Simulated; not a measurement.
# CdO (Monteponite, Fm-3m): phonons and vibrational spectra

Aim: the vibrations of CdO (Monteponite, Fm-3m), their spectra, and whether the structure is stable.

Calculated with an electronic-structure code; DFT PBEsol, scalar-relativistic, plane waves, PAW.

The experiments to compare with:

“Correlations of charge neutrality level with electronic structure and p-d hybridization” (2017, pmc:5244377) quotes from earlier work for CdO, rocksalt (literature value from the 1960s): infrared mode (zone-centre TO) 262 cm⁻¹ [Literature value from 1960s infrared work, described only as suggested; sample details …].

### 1. The starting structure

It takes space group Fm-3m (No. 225, cubic). The conventional cell has a = 4.699 Å, b = 4.699 Å, c = 4.699 Å, α = 90.00°, β = 90.00°, γ = 90.00°. Nearest to Cd lie 6 O at 2.35 Å. Nearest to O lie 6 Cd at 2.35 Å. Farther neighbours and most contacts between anions are not listed.

### 2. Relaxation

The cell and atoms are relaxed, since residual forces and stress would shift the frequencies.

Input file input.yaml:

```yaml
crystal:
  lattice:
    - [0.0, 2.3495, 2.3495]
    - [2.3495, 0.0, 2.3495]
    - [2.3495, 2.3495, 0.0]
  atoms:
    - { symbol: Cd, position: [0.0, 0.0, 0.0] }
    - { symbol: O, position: [0.5, 0.5, 0.5] }
kpoints:
  mp_grid: { grid: [18, 18, 18] }
hamiltonian:
  xc: pbesol
scf:
  occupations: { method: gaussian, width: 0.1 }
output:
  forces: true
  stress: true
  eigenvalues: true
relax:
  adjacent_minimum: "off"
  f_tol: 0.005
  max_steps: 80
  cell: { stress_tol: 0.05 }
```

On the command line:

```bash
dft run input.yaml --threads 4 --pin off --max-ram 7168MiB --backend cpu --events-out ev --progress --plain --runs-dir out
```

Numbers of over 12 decimals in the logs are rounded to 6 here.

Output:

```text
Engine: dft, aarch64-unknown-linux-gnu
Pseudopotentials: kind: paw
Pseudopotential: Cd, paw, valence charge 20, recommended cutoff 420 eV (normal), Cd.paw
Pseudopotential: O, paw, valence charge 6, recommended cutoff 420 eV (normal), O.paw
Functional definition: PBEsol
  exchange = pbesol_x
  correlation = pbesol_c
Crystal: 2 atoms, lattice volume = 25.939 Å³
Basis set: ecut = 420 eV, 531 PW (Γ), exchange–correlation on 48×48×48 points (8 copies of the dense FFT grid, shifted against one another)
Bands: 17, of which v1, the nominal top of the filled ones, is band 13 counted from 1 (12 counted from 0)
Symmetry: 48 space group operations
Space group: Fm-3m (ITA 225), of the structure as read, at distance tolerance 3.0e-5 Å
k-points: 195 of 5832
Non-local potential: Cd, projectors of the file, l = 0: 3, l = 1: 2, l = 2: 2, l = 3: 1
Non-local potential: O, projectors of the file, l = 0: 2, l = 1: 2, l = 2: 1
PAW form: soft (Blöchl's): semilocal exchange-correlation on the pseudo side does not see the compensation charge
PAW frozen core: Cd, regenerated for the run's functional, and the local potential with it (the file was generated under x = pbe(κ = 0.804, μ = 0.219515), c = pbe(β = 0.066725))
PAW frozen core: O, regenerated for the run's functional, and the local potential with it (the file was generated under x = pbe(κ = 0.804, μ = 0.219515), c = pbe(β = 0.066725))
PAW one-centre angular grid: Cd, 590 points (default); XC on 64 Gauss nodes
PAW one-centre angular grid: O, 110 points (default); XC on 64 Gauss nodes
Initial density: superposition of atomic densities (neutral atoms: chi_scale 0, normalization atom), corrected by the library's trained network
Initial wavefunctions: pseudopotential atomic-orbital guess
Functional: x = pbesol(κ = 0.804, μ = 0.123457), c = pbesol(β = 0.046)
SCF iter   1: F=—  HF=-8744.499370 eV  |F-HF|=—  |Δ(HF+E_count)|=         —  Δρ=1.63e-2  dr2=5.89e-2  ethr=1.77e-3  ⟨swp⟩=4.6  Hψ=14303  notcnv=0
preconditioner: auto → none  [insulator: Δε(μ)=0.325 eV  Ē_g=15.242 eV  σ=0.100 eV  W_gap=0.80  n_scr=14 (ndim 8)  ℏωp=30.9 eV  f_vac=0.000  D(μ)=0.14/eV (n_scr^D=0)  ε∞_Penn≈5.1]
SCF iter   2: F=—  HF=-8744.485949 eV  |F-HF|=—  |Δ(HF+E_count)|=   1.34e-2  Δρ=5.27e-3  dr2=7.47e-3  ethr=2.27e-4  ⟨swp⟩=2.0  Hψ=5271  notcnv=0
SCF iter   3: F=—  HF=-8744.484291 eV  |F-HF|=—  |Δ(HF+E_count)|=   1.66e-3  Δρ=1.02e-3  dr2=1.66e-4  ethr=2.87e-5  ⟨swp⟩=2.0  Hψ=3921  notcnv=0
SCF iter   4: F=—  HF=-8744.484241 eV  |F-HF|=—  |Δ(HF+E_count)|=   4.96e-5  Δρ=3.05e-4  dr2=1.09e-5  ethr=6.37e-7  ⟨swp⟩=2.6  Hψ=6113  notcnv=0
SCF iter   5: F=—  HF=-8744.484230 eV  |F-HF|=—  |Δ(HF+E_count)|=   1.14e-5  Δρ=2.10e-5  dr2=8.00e-8  ethr=4.20e-8  ⟨swp⟩=1.5  Hψ=4038  notcnv=0
SCF iter   6: F=-8744.484230 eV  HF=-8744.484230 eV  |F-HF|=4.20e-10  |Δ(HF+E_count)|=   1.61e-9  Δρ=2.09e-6  dr2=2.93e-10  ethr=3.08e-10  ⟨swp⟩=2.0  Hψ=11585  notcnv=0
SCF 1 converged in 6 iterations: F = -8744.484230 eV  dr2 = 2.93e-10
  greatest PAW one-centre occupation: 1.000 electrons in one spin orbital (limit 2), on the Cd atom at site 0 (counted from 0), in its partial waves of l = 0
relax step   1: F+E_penalty+E_count = -8744.48423005 eV  Δ(F+E_penalty+E_count) = +0.000e0 eV  max|allowed force component| = 1.308e-29 eV/Å  Δτ_max = 0.0000 Å  P = -0.786 GPa  Ω = 25.939 Å³  (6 SCF iters, dr2 threshold 1.00e-7 eV, accepted)
Crystal: 2 atoms, lattice volume = 25.770 Å³
Initial density: handed on by an earlier stage of this run
Initial wavefunctions: those handed on with the density
iter 1 solved again at ethr=2.61e-7 eV; its pass at ethr=3.10e-3 eV (dr2=6.78e-5 eV) is discarded
SCF iter   1: F=—  HF=-8744.485120 eV  |F-HF|=—  |Δ(HF+E_count)|=         —  Δρ=4.56e-4  dr2=4.40e-5  ethr=2.61e-7  ⟨swp⟩=2.0  Hψ=18479  notcnv=0
preconditioner: auto → Kerker (q_TF=auto, 2.732 Å⁻¹)  [metal: Δε(μ)=0.093 eV  Ē_g=15.353 eV  σ=0.100 eV  W_gap=0.47  n_scr=14 (ndim 8)  ℏωp=31.0 eV  f_vac=0.000  D(μ)=0.12/eV (n_scr^D=0)]
SCF iter   2: F=—  HF=-8744.485109 eV  |F-HF|=—  |Δ(HF+E_count)|=   1.11e-5  Δρ=2.05e-4  dr2=1.05e-5  ethr=1.69e-7  ⟨swp⟩=2.7  Hψ=5045  notcnv=0
SCF iter   3: F=—  HF=-8744.485107 eV  |F-HF|=—  |Δ(HF+E_count)|=   2.11e-6  Δρ=1.05e-4  dr2=2.44e-6  ethr=4.02e-8  ⟨swp⟩=2.0  Hψ=4387  notcnv=0
SCF iter   4: F=-8744.485107 eV  HF=-8744.485107 eV  |F-HF|=1.79e-8  |Δ(HF+E_count)|=   2.36e-7  Δρ=2.53e-5  dr2=1.22e-7  ethr=7.69e-10  ⟨swp⟩=2.0  Hψ=11723  notcnv=0
SCF 2 converged in 4 iterations: F = -8744.485107 eV  dr2 = 1.22e-7
relax step   2: F+E_penalty+E_count = -8744.48510667 eV  Δ(F+E_penalty+E_count) = -8.766e-4 eV  max|allowed force component| = 3.839e-29 eV/Å  Δτ_max = 0.0000 Å  P = +0.184 GPa  Ω = 25.770 Å³  energy of the carried Pulay correction = +5.563e-4 eV  (4 SCF iters, dr2 threshold 2.00e-7 eV, accepted)
Crystal: 2 atoms, lattice volume = 25.802 Å³
iter 1 solved again at ethr=7.98e-9 eV; its pass at ethr=3.10e-3 eV (dr2=2.07e-6 eV) is discarded
SCF iter   1: F=—  HF=-8744.485020 eV  |F-HF|=—  |Δ(HF+E_count)|=         —  Δρ=9.42e-5  dr2=1.39e-6  ethr=7.98e-9  ⟨swp⟩=2.0  Hψ=18379  notcnv=0
preconditioner: auto → Kerker (q_TF=auto, 2.732 Å⁻¹)  [metal: Δε(μ)=0.089 eV  Ē_g=15.340 eV  σ=0.100 eV  W_gap=0.45  n_scr=14 (ndim 8)  ℏωp=31.0 eV  f_vac=0.000  D(μ)=0.12/eV (n_scr^D=0)]
SCF iter   2: F=—  HF=-8744.485019 eV  |F-HF|=—  |Δ(HF+E_count)|=   9.07e-7  Δρ=3.60e-5  dr2=2.29e-7  ethr=5.35e-9  ⟨swp⟩=2.0  Hψ=4909  notcnv=0
SCF iter   3: F=-8744.485019 eV  HF=-8744.485019 eV  |F-HF|=2.23e-8  |Δ(HF+E_count)|=   4.86e-8  Δρ=1.80e-5  dr2=5.43e-8  ethr=3.27e-10  ⟨swp⟩=3.3  Hψ=9241  notcnv=0
SCF 3 converged in 3 iterations: F = -8744.485019 eV  dr2 = 5.43e-8
relax step   3: F+E_penalty+E_count = -8744.48501915 eV  Δ(F+E_penalty+E_count) = +8.752e-5 eV  max|allowed force component| = 4.944e-29 eV/Å  Δτ_max = 0.0000 Å  P = -0.003 GPa  Ω = 25.802 Å³  energy of the carried Pulay correction = +4.508e-4 eV  (3 SCF iters, dr2 threshold 8.51e-8 eV, accepted)
Initial wavefunctions: pseudopotential atomic-orbital guess (no wavefunctions were taken with the density)
iter 1 solved again at ethr=7.13e-9 eV; its pass at ethr=3.10e-3 eV (dr2=1.85e-6 eV) is discarded
SCF iter   1: F=—  HF=-8744.484552 eV  |F-HF|=—  |Δ(HF+E_count)|=         —  Δρ=5.39e-5  dr2=1.65e-7  ethr=7.13e-9  ⟨swp⟩=3.1  Hψ=23430  notcnv=0
SCF iter   2: F=—  HF=-8744.484552 eV  |F-HF|=—  |Δ(HF+E_count)|=   5.91e-7  Δρ=2.62e-5  dr2=5.53e-8  ethr=6.36e-10  ⟨swp⟩=2.0  Hψ=5072  notcnv=0
SCF iter   3: F=—  HF=-8744.484552 eV  |F-HF|=—  |Δ(HF+E_count)|=   9.26e-9  Δρ=9.09e-6  dr2=9.19e-9  ethr=2.13e-10  ⟨swp⟩=1.0  Hψ=3318  notcnv=0
SCF iter   4: F=—  HF=-8744.484552 eV  |F-HF|=—  |Δ(HF+E_count)|=   1.01e-9  Δρ=1.91e-6  dr2=6.10e-10  ethr=3.54e-11  ⟨swp⟩=2.0  Hψ=5071  notcnv=0
SCF iter   5: F=—  HF=-8744.484552 eV  |F-HF|=—  |Δ(HF+E_count)|=  1.75e-10  Δρ=5.28e-7  dr2=6.93e-11  ethr=2.35e-12  ⟨swp⟩=2.0  Hψ=5265  notcnv=0
SCF iter   6: F=-8744.484552 eV  HF=-8744.484552 eV  |F-HF|=3.64e-12  |Δ(HF+E_count)|=  5.46e-12  Δρ=1.45e-7  dr2=3.24e-12  ethr=1.00e-12  ⟨swp⟩=5.0  Hψ=11892  notcnv=0
SCF 4 converged in 6 iterations: F = -8744.484552 eV  dr2 = 3.24e-12
relax step   4: F+E_penalty+E_count = -8744.48455160 eV  Δ(F+E_penalty+E_count) = +4.676e-4 eV  max|allowed force component| = 5.785e-29 eV/Å  Δτ_max = 0.0000 Å  P = -0.028 GPa  Ω = 25.802 Å³  stress off target by 2.82e-2 GPa  SCF on the basis re-selected at this cell (its energy is not comparable with the rows above)  (6 SCF iters)
basis re-selected at this cell: Δ(F+E_penalty+E_count) = +4.676e-4 eV, ΔP = -0.026 GPa vs the last step (what re-selecting the basis moved, of the pressure what is left beyond the Pulay correction that the steps carried, after the strain that the cell walked since its last selection, with what the two solves' SCF thresholds leave and, on support functions, any second-order correction that the steps lacked; it is no m [...]
SCF converged after 6 iterations
Free energy (F): -8744.484552 eV
Harris-Foulkes:  -8744.484552 eV  (|F-HF|=3.64e-12)
Internal energy: -8744.483947 eV  (E = F + TS)
E sigma→0 (E₀):  -8744.484249 eV
Entropy (-TS):   -0.000604 eV (-0.302 meV/atom)
Fermi energy:    12.714237 eV
--- Per-component energies (eV) ---
  E_band       = -352.189480
  E_kinetic    = 678.908692
  E_local      = -3024.974600  (includes V_loc(G=0)·N_el)
  E_nonlocal   = 87.234953
  E_hartree    = 1399.327996
  E_xc         = -247.834301
  E_vxc        = -313.941313  (∫ρ·V_xc dr)
  E_paw        = -4167.812897  (= ΣΔE_a)
  E_vpaw       = -578.075599  (= ΣTr[D̂ρ^β])
  E_aug_tail   = 0.002368  (compensation charges beyond the density's cutoff)
  E_ewald      = -3469.713407
  E_core_change = 0.377248  (= ΣΔE_core)
  E_smearing   = -0.000604  (= −TS)
  E_closure    = 0.000000  (closes the sum)
  Σ components = -8744.484552   (vs F -8744.484552, Δ=0.00e0)
--- Forces (eV/Å), atoms counted from 1 ---
  atom   1  Cd    -0.00000000     0.00000000    -0.00000000
  atom   2  O      0.00000000    -0.00000000    -0.00000000
  max |Σ_I F_I| component: 9.47e-29 eV/Å
--- Stress (GPa, compression-positive) ---
       -0.028196      -0.000000       0.000000
       -0.000000      -0.028196      -0.000000
        0.000000      -0.000000      -0.028196
  P = ⅓ Tr σ = -0.0282 GPa (-0.282 kbar)
--- Band table (eV; the first three rows and the last of 195) ---
  k-point 0: bands = [... 9 lower, 6.2843, 11.2300, 11.2300, 11.2300, 12.1411, 26.9479, 29.5697, 29.5697]
  k-point 1: bands = [... 9 lower, 6.2586, 10.8238, 11.2770, 11.2770, 12.5924, 26.6404, 29.0758, 29.2751]
  k-point 2: bands = [... 9 lower, 6.2031, 10.2217, 11.4098, 11.4098, 13.3335, 25.7365, 28.5738, 28.5738]
  k-point 194: bands = [... 9 lower, 6.9032, 9.4145, 9.7332, 10.7217, 18.5166, 21.3255, 21.6096, 23.4097]
--- Relaxed structure (3 steps of the walk, 3 accepted, 1 SCFs on fresh bases) ---
  F+E_penalty+E_count = -8744.48455160 eV   max|allowed force component| = 5.785e-29 eV/Å   (the final SCF, on the basis selected at the relaxed cell)
  cell:  # Å, volume = 25.8023 Å³
    - [0, 2.345360, 2.345360]
    - [2.345360, 0, 2.345360]
    - [2.345360, 2.345360, 0]
  atoms:
    - { symbol: Cd, position: [0, 0, 0] }
    - { symbol: O, position: [0.500000, 0.500000, 0.500000] }
```

The job ended after 4.8 s (4 threads of Arm Neoverse V1, shared host; peak memory 0.39 GiB; 18 s of CPU time).

Relaxation path:

| step | energy less that of the first step (eV) | largest force component (eV/Å) | pressure (GPa) | volume (Å³) |
| --- | --- | --- | --- | --- |
| 1 | 0.0000 | 0.0000 | -0.79 | 25.94 |
| 2 | -0.0009 | 0.0000 | 0.18 | 25.77 |
| 3 | -0.0008 | 0.0000 | 0.00 | 25.80 |
| 4* | -0.0003 | 0.0000 | -0.03 | 25.80 |

Relaxation steps marked * repeat the geometry before them on a plane-wave basis chosen anew for their cell, so energy and pressure can jump there.

Forces are held to the 48 operations that the run works with; a distortion that breaks them can't arise in this run.

| conventional cell, symmetrised | before | after | change |
| --- | --- | --- | --- |
| a (Å) | 4.699 | 4.691 | -0.2 % |
| b (Å) | 4.699 | 4.691 | -0.2 % |
| c (Å) | 4.699 | 4.691 | -0.2 % |
| volume (Å³/atom) | 12.97 | 12.90 | -0.5 % |

Final coordinates:

```xyz
2
Lattice="0.0000 2.3454 2.3454 2.3454 0.0000 2.3454 2.3454 2.3454 0.0000" Properties=species:S:1:pos:R:3 pbc="T T T"
Cd    0.0000    0.0000    0.0000
O     2.3454    2.3454    2.3454
```

Numbers from this step:

```
pressure          : -0.02820 GPa
volume per atom   : 12.90 Å³
gap on the k-mesh : 0 eV
```

In this step the volume went from 12.97 to 12.90 Å³/atom.

### 3. Tight relaxation

Phonons need a cell at rest on their own settings, so the relaxation is repeated with tight tolerances on forces and stress on the k mesh and occupations of the first response run.

input.yaml, the sections that differ from step 2:

```yaml
crystal:
  lattice:
    - [0.0, 2.3453603848, 2.3453603848]
    - [2.3453603848, 0.0, 2.3453603848]
    - [2.3453603848, 2.3453603848, 0.0]
  atoms:
    - { symbol: Cd, position: [0.0, 0.0, 0.0] }
    - { symbol: O, position: [0.5, 0.5, 0.5] }
scf:
  occupations: { method: methfessel_paxton, width: 0.2 }
relax:
  adjacent_minimum: "off"
  f_tol: 0.001
  max_steps: 60
  cell: { stress_tol: 0.01 }
# kpoints, hamiltonian, output: as in step 2
```

Output:

```text
[...]
Crystal: 2 atoms, lattice volume = 25.802 Å³
Basis set: ecut = 420 eV, 531 PW (Γ), exchange–correlation on 48×48×48 points (8 copies of the dense FFT grid, shifted against one another)
Bands: 17, of which v1, the nominal top of the filled ones, is band 13 counted from 1 (12 counted from 0)
[... 1 set-up line as in the run before ...]
[...]
k-points: 195 of 5832
[...]
k-point 194: bands = [... 9 lower, 6.9104, 9.4201, 9.7388, 10.7281, 18.5257, 21.3339, 21.6180, 23.4191]
--- Relaxed structure (3 steps of the walk, 3 accepted, 1 SCFs on fresh bases) ---
[...]
cell:  # Å, volume = 25.7934 Å³
    - [0, 2.345091, 2.345091]
    - [2.345091, 0, 2.345091]
    - [2.345091, 2.345091, 0]
  atoms:
    - { symbol: Cd, position: [0, 0, 0] }
    - { symbol: O, position: [0.5, 0.5, 0.5] }
[key lines of the parts left out:]
SCF converged after 5 iterations
Free energy (F): -8744.482998 eV
Fermi energy:    12.689008 eV
P = ⅓ Tr σ = -0.0018 GPa (-0.018 kbar)
```

Wall time 4.7 s (4 threads); peak memory 0.39 GiB.

Little changed from the start: no atom moved by 0.005 Å and no cell edge by 0.1 %.

This step gave:

| Item | Value |
| --- | --- |
| pressure | -0.001797 GPa |

The forces vanish by symmetry and the pressure is -0.002 GPa, within the tolerances set. The cell now holds 12.90 Å³/atom.

### 4. Zone-centre response

The zone centre is the only wavevector solved here; it holds the modes that light can see, as far as symmetry allows. No field response is asked, since the mesh shows no gap.

input.yaml, the sections that differ from step 3:

```yaml
crystal:
  lattice:
    - [0.0, 2.3450911328, 2.3450911328]
    - [2.3450911328, 0.0, 2.3450911328]
    - [2.3450911328, 2.3450911328, 0.0]
  atoms:
    - { symbol: Cd, position: [0.0, 0.0, 0.0] }
    - { symbol: O, position: [0.5, 0.5, 0.5] }
output:
  eigenvalues: true
phonons:
  method: dfpt
# kpoints, hamiltonian, scf: as in step 3
# relax: removed
```

Output:

```text
[...]
Crystal: 2 atoms, lattice volume = 25.793 Å³
Basis set: ecut = 420 eV, 531 PW (Γ), exchange–correlation on 48×48×48 points (8 copies of the dense FFT grid, shifted against one another)
Bands: 17, of which v1, the nominal top of the filled ones, is band 13 counted from 1 (12 counted from 0)
[... 1 set-up line as in the run before ...]
k-points: 480 of 5832 (irreducible under 8 space group operations, time reversal used)
[...]
SCF iter   1: F=—  HF=-8744.497982 eV  |F-HF|=—  |Δ(HF+E_count)|=         —  Δρ=1.63e-2  dr2=5.81e-2  ethr=1.77e-3  ⟨swp⟩=4.1  Hψ=33976  notcnv=0
[...]
SCF iter   7: F=-8744.482998 eV  HF=-8744.482998 eV  |F-HF|=0.00e0  |Δ(HF+E_count)|=  4.13e-10  S|Δr|=    0.00e0  Δρ=7.41e-8  dr2=6.10e-13  ethr=1.00e-12  ⟨swp⟩=5.0  Hψ=32711  notcnv=0
SCF 1 converged in 7 iterations: F = -8744.482998 eV  dr2 = 6.10e-13
[...]
DFPT response loops at Γ: preconditioner auto → Kerker (q_TF=auto, 2.732 Å⁻¹) (partly filled bands, converged f_vac=0.000); β = 1.00, the filter's whole step (`scf.mixing.beta` (0.50) is not read by the response loops under this deck's `scf.mixing.preconditioner`; to damp them name `kerker` or `kerker_dos`, under which they read `scf.mixing.beta`, and type it under 1.00, their step now; both keys bind the ground state too); Broyden in place of MSR1
SCF converged after 7 iterations
[...]
Free energy (F): -8744.482998 eV
[...]
Internal energy: -8744.485655 eV  (E = F + TS)
E sigma→0 (E₀):  -8744.483662 eV
Entropy (-TS):   0.002657 eV (1.329 meV/atom)
Fermi energy:    12.689008 eV
[...]
--- Band table (eV; the first three rows and the last of 480) ---
  k-point 0: bands = [... 9 lower, 6.2908, 11.2359, 11.2359, 11.2359, 12.1489, 26.9551, 29.5791, 29.5791]
  k-point 1: bands = [... 9 lower, 6.2650, 10.8299, 11.2829, 11.2829, 12.6000, 26.6479, 29.0856, 29.2848]
  k-point 2: bands = [... 9 lower, 6.2094, 10.2277, 11.4159, 11.4159, 13.3411, 25.7446, 28.5838, 28.5838]
  k-point 479: bands = [... 9 lower, 6.9104, 9.4201, 9.7388, 10.7281, 18.5257, 21.3339, 21.6180, 23.4191]
--- Phonons (Γ-DFPT): 2 representative perturbations + reference, on 480 of 5832 k-points (Σ response iterations 8) ---
  k mesh reduced under 8 symmetry operations, with k and −k counted as one. Each operation leaves every solved perturbation unchanged. A smaller set is not used because it would not reduce the number of displacements times k-points to solve
  ASR residual: 3.025e-5 → 0.000e0 eV/Å²; symmetrization residual: 8.702e-7 eV/Å²
  ASR residual per site (eV/Å²): 1.55e-5 3.02e-5
  Γ frequencies (cm⁻¹): 0.00 0.00 0.00 253.22 253.22 253.22
  non-analytic LO–TO correction: not included (Born effective charges unavailable; polar crystals: no LO–TO splitting at Γ)
```

It took 16 s on 4 threads; peak memory 0.8 GiB; 57 s of CPU time.

Numbers from this step:

```
sum-rule residual before enforcement                    : 3.02e-5 eV/Å²
point group                                             : m-3m
highest optical mode at the zone centre (no LO-TO term) : 253.2 cm⁻¹
lowest optical zone-centre mode                         : 253.2 cm⁻¹
```

Patterns of degenerate modes are one choice out of their space. Modes at Γ, with each element's share of the kinetic energy:

| mode | frequency (cm⁻¹) | symmetry | Cd % | O % |
| --- | --- | --- | --- | --- |
| 1 | 0.0 | acoustic | 88 | 12 |
| 2 | 0.0 | acoustic | 88 | 12 |
| 3 | 0.0 | acoustic | 88 | 12 |
| 4 | 253.2 | T1u | 12 | 88 |
| 5 | 253.2 | T1u | 12 | 88 |
| 6 | 253.2 | T1u | 12 | 88 |

Displacements in mode 5 (253.2 cm⁻¹), the largest set to 1:
```
Cd1  0.00  0.02 -0.14
O2   0.00 -0.12  1.00
```

Before it was imposed, the acoustic sum rule was missed by 3.0e-5 eV/Å². Small misses are needed for a sound result but don't prove that mesh and cutoff are converged. The lowest optical mode is real, 253 cm⁻¹.

### 5. What came out

| Quantity | Value |
| --- | --- |
| space group after relaxation (within 0.01 Å) | Fm-3m |
| volume per atom | 12.9 Å³ |
| electronic character | no gap on this mesh |
| highest optical mode at the zone centre (no LO-TO term) | 253 cm⁻¹ |
| lowest optical zone-centre mode | 253 cm⁻¹ |
| imaginary modes at Γ (the only wavevector solved) | none |

In words: The structure is stable against zone-centre distortions, since no mode there is imaginary; other wavevectors were not solved, so zone-boundary instabilities are untested. The optical modes at Γ form one degenerate level at 253 cm⁻¹. No dispersion was computed. The highest mode in this list at Γ, 253.2 cm⁻¹, is mostly motion of O (88 % of the kinetic energy). With no gap, or one that is small against the smearing, the frequencies hang on the k mesh and the smearing, most of all near Kohn anomalies. A semilocal functional can close a gap that the real compound would have, so the metallic treatment may be an artefact of the level. These are harmonic frequencies at zero temperature: anharmonic shifts, linewidths and thermal expansion are left out.

Calculation against experiment:

```
                            quantity  measured   PBEsol, PAW
infrared mode, zone-centre TO (cm⁻¹)       262  253 (-3.4 %)
```

Measured values from pmc:5244377 (2017).

Verdict: The infrared mode is off by -3.4 %: fair agreement. The grades are ours: good and fair within 3 and 7 % for the infrared mode. For infrared mode the calculation has a static lattice, without zero-point motion or thermal expansion.

[Logs are printed without paths, hosts, clocks, repeated set-up lines and the standing remarks that a program may print on its own settings, such as how far it seeks lower states.]

[Hosts, paths, dates, database ids (printed as entryN), source tags and the programs' standing remarks are cut or masked in the printed files.]
